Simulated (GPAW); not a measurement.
**Anisotropy of CrN**

Aim: the anisotropy of CrN from the Kohn–Sham states of one collinear run.

Calculated with GPAW 26.7.0; revPBE; plane waves with GPAW's PAW setups, scalar-relativistic.

## 1. Set-up

Symmetry: F-43m, No. 216, cubic system. The conventional cell has a = 4.400 Å, b = 4.400 Å, c = 4.400 Å, α = 90.00°, β = 90.00°, γ = 90.00°. Cr has 4 N at 1.91 Å nearest. Nearest to N lie 4 Cr at 1.91 Å. Farther neighbours and most contacts between anions are not listed.

The cell comes from a database of computed structures and need not be the stable phase.

The settings of this session are not all sound (see the inputs), so it shows what such settings give, not the properties of the crystal.

## 2. The magnetic state

All later steps read the density of this run.

File order1.py:

```python
import json
import numpy as np
from ase import Atoms
from ase.parallel import paropen, parprint
from gpaw import GPAW

atoms = Atoms(['Cr', 'N'],
    cell=[[0.0, 2.19985822, 2.19985822],
         [2.19985822, 0.0, 2.19985822],
         [2.19985822, 2.19985822, 0.0]],
    scaled_positions=[[0.25, 0.25, 0.25],
         [0.0, 0.0, 0.0]],
    pbc=True,
    magmoms=[3.0, 0.0])
atoms.calc = GPAW(mode={'name': 'pw', 'ecut': 700},
    xc='revPBE',
    kpts={'size': (8, 8, 8), 'gamma': True},
    occupations={'name': 'fermi-dirac', 'width': 0.2},
    convergence={'density': 1e-05, 'energy': 1e-05},
    maxiter=200,
    symmetry={'tolerance': 1e-4},
    txt='order1.txt')
e = atoms.get_potential_energy(force_consistent=True)
res = {'free_energy': e, 'energy_sigma0': atoms.get_potential_energy(), 'fermi_energy': atoms.calc.get_fermi_level()}
res['moments'] = atoms.get_magnetic_moments().tolist()
res['total'] = atoms.get_magnetic_moment()
parprint('site moments (muB):', np.round(res['moments'], 3))
parprint(f"total moment: {res['total']:.3f} muB")
parprint(f'free energy: {e:.6f} eV')
atoms.calc.write('order1.gpw')
with paropen('results.json', 'w') as f:
    json.dump(res, f)
```

Run with:

```bash
$ OMP_NUM_THREADS=1 python3 order1.py > order1.log
```

Log:

```text
site moments (muB): [ 1.824 -0.06 ]
total moment: 1.840 muB
free energy: -17.883039 eV

--- order1.txt ---
Input parameters:
  mode=PW(ecut=700),
  convergence={'density': 1e-05, 'energy': 1e-05},
  kpts=MonkhorstPack(size=(8, 8, 8), gamma=True),
  maxiter=200,
  occupations=Occupations(name='fermi-dirac', width=0.2),
  symmetry=Symmetry(tolerance=0.0001),
  xc=XC(name='revPBE')

Diagonalizing LCAO Hamiltonian
Converting LCAO to pw mode

           Cr
       N

Atoms  # Å, Bohr magnetons
|   | symbol |        x |        y |        z |    initial magnetic moments |
|---|--------|----------|----------|----------|-----------------------------|
| 0 |     Cr | 1.099929 | 1.099929 | 1.099929 | ( 0.0000,  0.0000,  3.0000) |
| 1 |      N | 0.000000 | 0.000000 | 0.000000 | ( 0.0000,  0.0000,  0.0000) |

Unit cell  # Å
| periodic |        x |        y |        z |  lengths |    angles |
|----------|----------|----------|----------|----------|-----------|
|      yes | 0.000000 | 2.199858 | 2.199858 | 3.111069 | 60.000000 |
|      yes | 2.199858 | 0.000000 | 2.199858 | 3.111069 | 60.000000 |
|      yes | 2.199858 | 2.199858 | 0.000000 | 3.111069 | 60.000000 |

Number of symmetries: 24

BZ-sampling:
  Number of BZ points: 512
  Number of IBZ points: 29

  Monkhorst-Pack size: [8, 8, 8]
  Monkhorst-Pack shift: [0.0625, 0.0625, 0.0625]

Plane wave coefficients: 934
Cutoff: 700.0 eV

Spin-components: 2 (collinear spins)
Bands:           13
Projectors:      11
Spin-degeneracy: 1
Datatype:        complex128

Parallelization:
  kpt:    1
  domain: 1
  band:   1

Density:
  Valence electrons: 11.0
  Components: 2
  Grid points: [20 20 20]
  Charge: 0.0  # |e|

Potential:
  Grid points: [20 20 20]

[... setups left out ...]
Reference energy: -30069.179916  # eV

eigensolver:
  PPCG
  Converge bands: occupied
  niter=2

density mixing:
  MSR1-Mixer
  Pratt-step length: 0.05
  Maximum mixing coefficient: 0.75
  Old densities: 10
  SVD Regularization: 0.005
  Good broyden scale: 1.0
  Trust region scale: 1.0
  Backstep threshold: 4.0
  History deletion threshold: 6.0
  Fourier metric: weight=20.0, sigma=0.015

occupation numbers:
  Fermi-Dirac:
    width: 0.2000  # eV

poisson solver:
  ecut: 5600.0  # eV

xc functional:
  name: revPBE with 2 nearest neighbor stencil

convergence criteria:
- Maximum integral of absolute [dens]ity change: 1e-05 electrons / valence electron
- Maximum [total energy] change in last 3 cyles: 1e-05 eV / valence electron
- Maximum integral of absolute [eigenst]ate change: 4e-08 eV^2 / valence electron
maximum number of iterations: 200

SCF iterations
|iter     |      energy | eigst |  dens |  magmom |
|---------|-------------|-------|-------|---------|
|iter:   1|       0s |  -18.729556 | +0.12 |       |  +2.9869|
|iter:   2|       1s |  -18.326494 | -1.57 | -0.59 |  +2.9473|
|iter:   3|       2s |  -17.677367 | -0.95 | -0.65 |  +2.6520|
|iter:   4|       3s |  -17.728408 | -2.26 | -0.98 |  +2.4274|
|iter:   5|       4s |  -17.773871 | -2.35 | -1.17 |  +2.2037|
|iter:   6|       5s |  -17.802922 | -2.86 | -1.46 |  +1.9532|
|iter:   7|       5s |  -17.804979 | -3.84 | -2.12 |  +1.8967|
|iter:   8|       6s |  -17.805067 | -4.00 | -2.37 |  +1.8353|
|iter:   9|       7s |  -17.804828 | -5.18 | -2.74 |  +1.8373|
|iter:  10|       8s |  -17.804704 | -5.95 | -3.20 |  +1.8397|
|iter:  11|       9s |  -17.804684 | -7.00 | -3.89 |  +1.8400|
|iter:  12|      10s |  -17.804675c| -7.46c| -4.26 |  +1.8401|
|iter:  13|      10s |  -17.804676c| -7.98c| -5.24c|  +1.8402|

Converged in 13 steps
Energy contributions relative to reference atoms: (reference = -30069.179916)

Energy contributions:
  Kinetic:          -5.359260
  Coulomb:          -1.342259
  Zero:              0.318037
  External:          0.000000
  Xc:              -11.342830
  Entropy:          -0.156726
  Spinorbit:         0.000000
  ----------------------------
  Free energy:     -17.883039
  Extrapolated:    -17.804676

dipole moment: (-14.576276, -14.576276, -14.576276)  # |e|*Ang

Total magnetic moment: (0.000000, 0.000000, 1.840150)

Local magnetic moments
|        x |        y |         z |
|----------|----------|-----------|
| 0.000000 | 0.000000 |  1.823548 |  # Cr   0
| 0.000000 | 0.000000 | -0.060210 |  # N    1

Fermi level: 9.045
Eigenvalues  # (at kpt = [0.000, 0.000, 0.000])
| band index |      eig [eV] | occ [0-1] |      eig [eV] | occ [0-1] |
|------------|---------------|-----------|---------------|-----------|
|          0 |        -7.495 |     1.000 |        -7.524 |     1.000 |
|          1 |         3.447 |     1.000 |         3.885 |     1.000 |
|          2 |         3.447 |     1.000 |         3.885 |     1.000 |
|          3 |         3.447 |     1.000 |         3.886 |     1.000 |
|          4 |         7.535 |     0.999 |         9.991 |     0.009 |
|          5 |         7.535 |     0.999 |         9.991 |     0.009 |
|          6 |        11.683 |     0.000 |        11.884 |     0.000 |
|          7 |        13.111 |     0.000 |        13.894 |     0.000 |
|          8 |        13.111 |     0.000 |        13.894 |     0.000 |
|          9 |        13.112 |     0.000 |        13.894 |     0.000 |
|         10 |        18.933 |     0.000 |        20.218 |     0.000 |
|         11 |        18.933 |     0.000 |        20.218 |     0.000 |
|         12 |        18.933 |     0.000 |        20.218 |     0.000 |

No gap
No difference between direct/indirect transitions
```

The job ended after 13 s (1 MPI rank of Arm Neoverse V2, shared host; peak memory 0.16 GiB).

This step gave:

```
magnetization  : 1.840 μB
final state    : ferromagnetic
largest moment : 1.824 μB
```

After 13 cycles the largest moment stands at 1.82 μB.

## 3. Non-self-consistent run

The steps that follow sum over empty states, which the ground-state run does not converge; 17 states a spin are converged here at the frozen density and written with their wave functions.

It starts from the saved density of the lowest of the states tried.

File nscf.py:

```python
from gpaw import GPAW

calc = GPAW('order1.gpw').fixed_density(
    kpts={'size': (12, 12, 12), 'gamma': True},
    nbands=21,
    convergence={'bands': 17, 'eigenstates': 1e-9},
    eigensolver='ppcg',
    parallel={'domain': 1},
    txt='nscf.txt')
calc.write('nscf.gpw', mode='all')
```

Run with:

```bash
$ OMP_NUM_THREADS=1 python3 nscf.py > nscf.log
```

Log:

```text
Input parameters:
  mode=PW(ecut=700),
  convergence={'bands': 17, 'eigenstates': 1e-09},
  eigensolver=PPCG(niter=2, min_niter=1, max_buffer_mem=209715200, blocksize=None, rr_modulo=5, include_cg=True, promote_inner_dtype=False, tolerances=None),
  gpts=array([20, 20, 20]),
  kpts=MonkhorstPack(size=(12, 12, 12), gamma=True),
  maxiter=200,
  nbands=21,
  occupations=Occupations(name='fermi-dirac', width=0.2),
  parallel={'domain': 1},
  symmetry=Symmetry(tolerance=0.0001),
  xc=XC(name='revPBE')
```

Elapsed: 33 s, on 1 MPI rank; peak memory 0.22 GiB.

## 4. Magnetocrystalline anisotropy

Spin–orbit coupling is added in the basis of the saved states for each direction of the moments. The change in the band energy is the anisotropy energy, with no new self-consistent run.

File anisotropy.py:

```python
import json
import numpy as np
from ase.parallel import paropen, parprint
from gpaw import GPAW
from gpaw.spinorbit import soc_eigenstates

calc = GPAW('nscf.gpw')
angles = [[90.0, 90.0], [125.2644, 45.0], [135.0, 0.0], [108.9691, 69.8961]]  # theta, phi in degrees
res = {'rows': []}
for scale in [1.0, 0.5, 2.0]:
    e0 = None
    for theta, phi in angles:
        soc = soc_eigenstates(calc, n2=17, scale=scale, theta=theta, phi=phi)
        e = soc.calculate_band_energy()
        e0 = e if e0 is None else e0
        orbital = soc.get_orbital_magnetic_moments()
        res['rows'].append([scale, theta, phi, 1000 * (e - e0), orbital.tolist()])
        parprint(f'scale {scale} theta {theta:6.1f} phi {phi:6.1f}  dE = {1000 * (e - e0):9.4f} meV  |L| =', np.round(np.linalg.norm(orbital, axis=1), 4))
with paropen('results.json', 'w') as f:
    json.dump(res, f)
```

Run with:

```bash
$ OMP_NUM_THREADS=1 python3 anisotropy.py > anisotropy.log
```

Log:

```text
scale 1.0 theta   90.0 phi   90.0  dE =    0.0000 meV  |L| = [0.0056 0.0002]
scale 1.0 theta  125.3 phi   45.0  dE =   -0.0000 meV  |L| = [0.0056 0.0002]
scale 1.0 theta  135.0 phi    0.0  dE =   -0.0000 meV  |L| = [0.0056 0.0002]
scale 1.0 theta  109.0 phi   69.9  dE =   -0.0000 meV  |L| = [0.0056 0.0002]
scale 0.5 theta   90.0 phi   90.0  dE =    0.0000 meV  |L| = [0.0028 0.0001]
scale 0.5 theta  125.3 phi   45.0  dE =   -0.0000 meV  |L| = [0.0028 0.0001]
scale 0.5 theta  135.0 phi    0.0  dE =   -0.0000 meV  |L| = [0.0028 0.0001]
scale 0.5 theta  109.0 phi   69.9  dE =   -0.0000 meV  |L| = [0.0028 0.0001]
scale 2.0 theta   90.0 phi   90.0  dE =    0.0000 meV  |L| = [0.0108 0.0004]
scale 2.0 theta  125.3 phi   45.0  dE =   -0.0007 meV  |L| = [0.0108 0.0004]
scale 2.0 theta  135.0 phi    0.0  dE =   -0.0006 meV  |L| = [0.0108 0.0004]
scale 2.0 theta  109.0 phi   69.9  dE =   -0.0004 meV  |L| = [0.0108 0.0004]
```

The job ended after 34 s (1 MPI rank; peak memory 0.33 GiB).

Directions, in the order of the table (indices of the conventional cell): [001]; [111]; [110]; 0.50 of the way from [001] to [111].

Theta from the Cartesian z axis, phi from x; spin up lies along the direction. Anisotropy, by row:

```
spin-orbit scale  theta (degrees)  phi (degrees)  band energy less the first direction's (meV a cell)  orbital moment of atom 1 along the direction (μB)  sum of orbital moments along the direction (μB a cell)
               1               90             90                                                    0                                          -0.005569                                               -0.005386
               1            125.3             45                                                    0                                          -0.005568                                               -0.005386
               1              135              0                                                    0                                          -0.005568                                               -0.005386
               1              109           69.9                                                    0                                          -0.005568                                               -0.005386
             0.5               90             90                                                    0                                          -0.002825                                               -0.002735
             0.5            125.3             45                                                    0                                          -0.002825                                               -0.002735
             0.5              135              0                                                    0                                          -0.002825                                               -0.002735
             0.5              109           69.9                                                    0                                          -0.002825                                               -0.002735
               2               90             90                                                    0                                           -0.01082                                                -0.01044
               2            125.3             45                                             -7.34e-4                                           -0.01082                                                -0.01044
               2              135              0                                             -5.51e-4                                           -0.01082                                                -0.01044
               2              109           69.9                                             -3.92e-4                                           -0.01082                                                -0.01044
```

## 5. Outcome

```yaml
state: ferromagnetic
largest_site_moment: 1.82 μB
spread_of_the_directions_energies: 0 meV a cell
```

In words: About the ferromagnetic state the directions differ by 0 meV a cell. So small a difference was not tested against the mesh, and no easy axis is named.

[Logs and program files are shortened in this print: banners, set-up blocks, solver, clock and traceback lines can be left out without a mark of their own.]

[Logs are printed without paths, hosts, clocks, repeated set-up lines and the standing remarks that a program may print on its own settings, such as how far it seeks lower states.]

[Hosts, paths, dates, database ids (printed as entryN), source tags and the programs' standing remarks are cut or masked in the printed files.]

[Where a cell is said to come from a database of computed structures, the database is the Materials Project.]
